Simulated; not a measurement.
An input for the program (PdS2 (layers cut from the bulk crystal)):

```yaml
crystal:
  lattice:
    - [5.3589725891, 0.0, 0.0]
    - [0.0, 5.4735729387, 0.0]
    - [0.0, 0.0, 25.8]
  atoms:
    - { symbol: S, position: [0.396071187, 0.8882803099, 0.4748556201] }
    - { symbol: S, position: [0.103928813, 0.3882803099, 0.4748556201] }
    - { symbol: Pd, position: [0.5, 0.5, 0.5] }
    - { symbol: Pd, position: [0.0, 0.0, 0.5] }
    - { symbol: S, position: [0.603928813, 0.1117196901, 0.5251443799] }
    - { symbol: S, position: [0.896071187, 0.6117196901, 0.5251443799] }
  periodic: [true, true, false]
kpoints:
  mp_grid: { grid: [2, 2, 1] }
hamiltonian:
  xc: pbesol
scf:
  occupations: { method: fixed }
  convergence: { dr2_threshold: 1.0e-10 }
gw:
  n_empty_bands: 607
  ecut_chi: 50.0
  qp_bands: [v2, c2]
  qp_kpoints: band_edges
  screening: { model: contour_deformation }
```

```sh
dft run input.yaml --threads 4 --pin off --max-ram 17510MiB --backend cpu --events-out ev --progress --plain --runs-dir out
```

Q: How long will it take on 4 threads of Arm Neoverse V1, shared host, and how much memory?

It took 3.1 min; on shared hardware allow 93 s to 6.2 min. Peak host memory was 6.1 GiB. The sizes that set the cost: 14725 plane waves a state, 4 irreducible k points, 637 bands summed, 597 plane waves in the screening and 9 SCF cycles.

The screening grows as filled bands × empty bands × pairs of k points, times the square of the screening basis for the matrix.

[Paths, hosts, dates, memory and timing lines, banners, echoed tables and standing remarks are left out of the program output.]

[Logs are printed without paths, hosts, clocks, repeated set-up lines and the standing remarks that a program may print on its own settings, such as how far it seeks lower states.]

[Runs of the session that timed out or met a known fault of the program may be left out.]

[Cells called generated may have been cut or substituted from an entry of the Crystallography Open Database or the Materials Project.]

[Hosts, paths, dates, database ids (printed as entryN), source tags and the programs' standing remarks are cut or masked in the printed files.]
